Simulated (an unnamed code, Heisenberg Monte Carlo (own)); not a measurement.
# MnF2: checking a spin model with pencil and paper

Given the computed couplings of MnF2, work out by hand what they imply, and check the program's own numbers.

Main program and level: unnamed code; PBEsol with U = 4 eV on Mn d; plane-wave spin-polarised DFT, collinear, default PAW files, exchange couplings from one run's states.

In doubt: warnings of the run leave room for a lower electronic state (unnamed code), so energies may not be the lowest and differences between runs may mislead; couplings from runs with rigid moments are approximate, which bears on exchange couplings and what follows from them.

**1. The starting structure**

The structure is orthorhombic, space group Pbcn (No. 60). Conventional cell: a = 4.938 Å, b = 5.807 Å, c = 5.362 Å, α = 90.00°, β = 90.00°, γ = 90.00°. Mn has 6 F at 2.08 to 2.17 Å nearest. Nearest to F lie 3 Mn at 2.08 to 2.17 Å. Farther neighbours and most contacts between anions are not listed.

**2. Given**

The input, input.yaml:

```yaml
crystal:
  lattice:
    - [4.93776393, 0.0, 0.0]
    - [0.0, 5.80696703, 0.0]
    - [0.0, 0.0, 5.36183097]
  atoms:
    - { symbol: Mn, position: [0.5, 0.17124219, 0.75], spin: 4.2 }
    - { symbol: Mn, position: [0.0, 0.32875781, 0.25], spin: -4.2 }
    - { symbol: Mn, position: [0.5, 0.82875781, 0.25], spin: 4.2 }
    - { symbol: Mn, position: [0.0, 0.67124219, 0.75], spin: -4.2 }
    - { symbol: F, position: [0.72942728, 0.10475146, 0.07793236] }
    - { symbol: F, position: [0.22942728, 0.39524854, 0.92206764] }
    - { symbol: F, position: [0.77057272, 0.39524854, 0.57793236] }
    - { symbol: F, position: [0.27057272, 0.10475146, 0.42206764] }
    - { symbol: F, position: [0.72942728, 0.89524854, 0.57793236] }
    - { symbol: F, position: [0.22942728, 0.60475146, 0.42206764] }
    - { symbol: F, position: [0.77057272, 0.60475146, 0.07793236] }
    - { symbol: F, position: [0.27057272, 0.89524854, 0.92206764] }
magnetization:
  spin_polarized: true
kpoints:
  mp_grid: { grid: [6, 4, 4] }
  band_path:
    path:
      - [0.0, 0.0, 0.0]
      - [0.0, 0.5, 0.0]
      - [0.0, 0.5, 0.5]
      - [0.0, 0.0, 0.5]
      - [0.0, 0.0, 0.0]
      - [-0.5, 0.0, 0.5]
      - [-0.5, 0.5, 0.5]
    npoints: 11
hamiltonian:
  xc: pbesol
  hubbard:
    sites: [{ species: Mn, l: d, u_eff: 4.0, starting_ns: occupation_matrices }]
    projectors: ortho-atomic
scf:
  occupations: { method: fermi_dirac, width: 0.05 }
  lower_state_search: "off"
output:
  write_bands: true
  eigenstates:
    nscf_kmesh: { grid: [6, 4, 4] }
    top_band: c87
    exchange_couplings: { magnetic: [{ species: Mn }] }
checkpoint:
  read: ground.run
```

Launch:

```
> dft run input.yaml --threads 4 --pin off --max-ram 15360MiB --backend cpu --events-out ev --progress --plain --runs-dir out
```

Numbers of over 12 decimals in the logs are rounded to 6 here.

The program printed:

```text
[...]
k-point 1 ↑: bands = [... 54 lower, 4.6929, 4.9044, 5.1943, 5.4092, 9.5494, 11.2685, 11.3201, 11.3516, ... 18 higher]
  k-point 2 ↑: bands = [... 54 lower, 4.7179, 4.7179, 5.3865, 5.3865, 10.9445, 10.9445, 11.2385, 11.2385, ... 18 higher]
  k-point 41 ↓: bands = [... 54 lower, 4.6561, 4.6561, 5.3011, 5.3011, 11.3263, 11.3263, 11.4541, 11.4541, ... 18 higher]
Occupation matrices written to <dir>
[key lines of the parts left out:]
SCF converged after 13 iterations
Magnetization: 0.0000 μB (58.0000 up, 58.0000 down)
Free energy (F): -21880.912113 eV
Fermi energy:    7.265583 eV
```

Wall time 7.4 min (4 threads of Arm Neoverse V2, shared host); peak memory 2 GiB; 29 min of CPU time.

This run about the antiferromagnetic state, at constrained moments, gave the couplings below. The convention is E = −Σ J_ij e_i·e_j over ordered pairs of unit vectors, so every pair counts twice and J > 0 favours parallel moments. The Mn atoms that carry the moments see the same couplings, so one of them stands for all; s is +1 for neighbours whose moment is parallel in this state and −1 for opposed ones.

```csv
distance (Å),neighbours z,s,J (meV)
3.34,2,+1,0.532
3.76,4,-1,-1.48
3.81,4,-1,-1.31
```

Shells beyond 3.81 Å are left out: from this cut on the running sum stays, over the next shells, within 2.5 % of the sum out to 9.3 Å, so closeness to the program's value is partly built in; the exercise shows the formula.

**3. Mean-field temperature**

In mean field each spin sees h = 2 J₀ m along its own direction, with J₀ = Σ z s J (the 2 comes from counting each pair twice). For classical unit spins m = coth x − 1/x with x = h/k_BT, which is x/3 for small x, so order sets in at k_BT = 2 J₀/3.

| distance (Å) | z × s × J | term (meV) | running J₀ (meV) | 2 J₀/3k_B (K) |
| --- | --- | --- | --- | --- |
| 3.34 | 2 × (+1) × (0.532) | 1.06 | 1.06 | 8.23 |
| 3.76 | 4 × (-1) × (-1.48) | 5.92 | 6.98 | 54.0 |
| 3.81 | 4 × (-1) × (-1.31) | 5.24 | 12.2 | 94.6 |

With k_B = 0.08617 meV/K: T = 2 × 12.22 / (3 × 0.08617) = 94.6 K. The program, summing all shells, gives 94.0 K.

**4. Energies of other orders**

The energy of a collinear order is −Σ z s J a spin, with the signs s of that order. Summed by program over every pair out to 9.3 Å, against the free energies of self-consistent runs at a smearing of 0.05 eV (meV a magnetic atom, above «antiferro +−+−»; q in fractions of the reciprocal vectors of the smallest cell):

| typed order | from the couplings | self-consistent | largest moment (μB) |
| --- | --- | --- | --- |
| antiferro +−−+ | 12.6 | 7.92 | 4.19 |
| ferri +++− | 12.2 | 8.85 | 4.20 |
| antiferro ++−− | 13.9 | 9.23 | 4.20 |
| ferro ++++ | 22.2 | 18.2 | 4.20 |

**5. Results**

```
J₀ from the table                     : 12.2 meV
mean-field temperature by hand        : 94.6 K
mean-field temperature of the program : 94.0 K
```

What this shows: The table gives J₀ = 12.2 meV and a mean-field temperature of 94.6 K, 0.57 % from the program's value. Summed by distance, the neighbours at 3.76 Å support the order most, with 5.92 meV. The couplings miss the energies of the other orders by up to 59 %; leaving out the last 1 Å of pairs moves the sums by under 0.01 meV. Fluctuations lower the estimate: 68.0 K by Tyablikov, 69.3 K by Monte Carlo (own code), smoothed heat-capacity peak and 76.2 K by its susceptibility peak, against 94.0 K in mean field.

**Limits.** In sibling runs with other settings (the kind of rotation, the Hubbard U, the functional and Hund's J; 2 of 7 at rigid moments) the mean-field temperature, where this order stays the lowest by its couplings, runs from 71.3 to 225 K. This exercise is set only for crystals whose listed pairs give the program's mean-field value within 4 %, so that agreement is no test of the method. Temperatures are for classical spins of fixed length. The cell is a computed entry of a database, at its computed volume; whether it is the phase that this substance takes at low temperature was not checked, so the results belong to this structure alone. The program's own search for lower states was off in the run that this rests on.

[Logs and program files are shortened in this print: banners, set-up blocks, solver, clock and traceback lines can be left out without a mark of their own.]

[Logs are printed without paths, hosts, clocks, repeated set-up lines and the standing remarks that a program may print on its own settings, such as how far it seeks lower states.]

[Hosts, paths, dates, database ids (printed as entryN), source tags and the programs' standing remarks are cut or masked in the printed files.]

[Where a cell is said to come from a database of computed structures, the database is the Materials Project.]
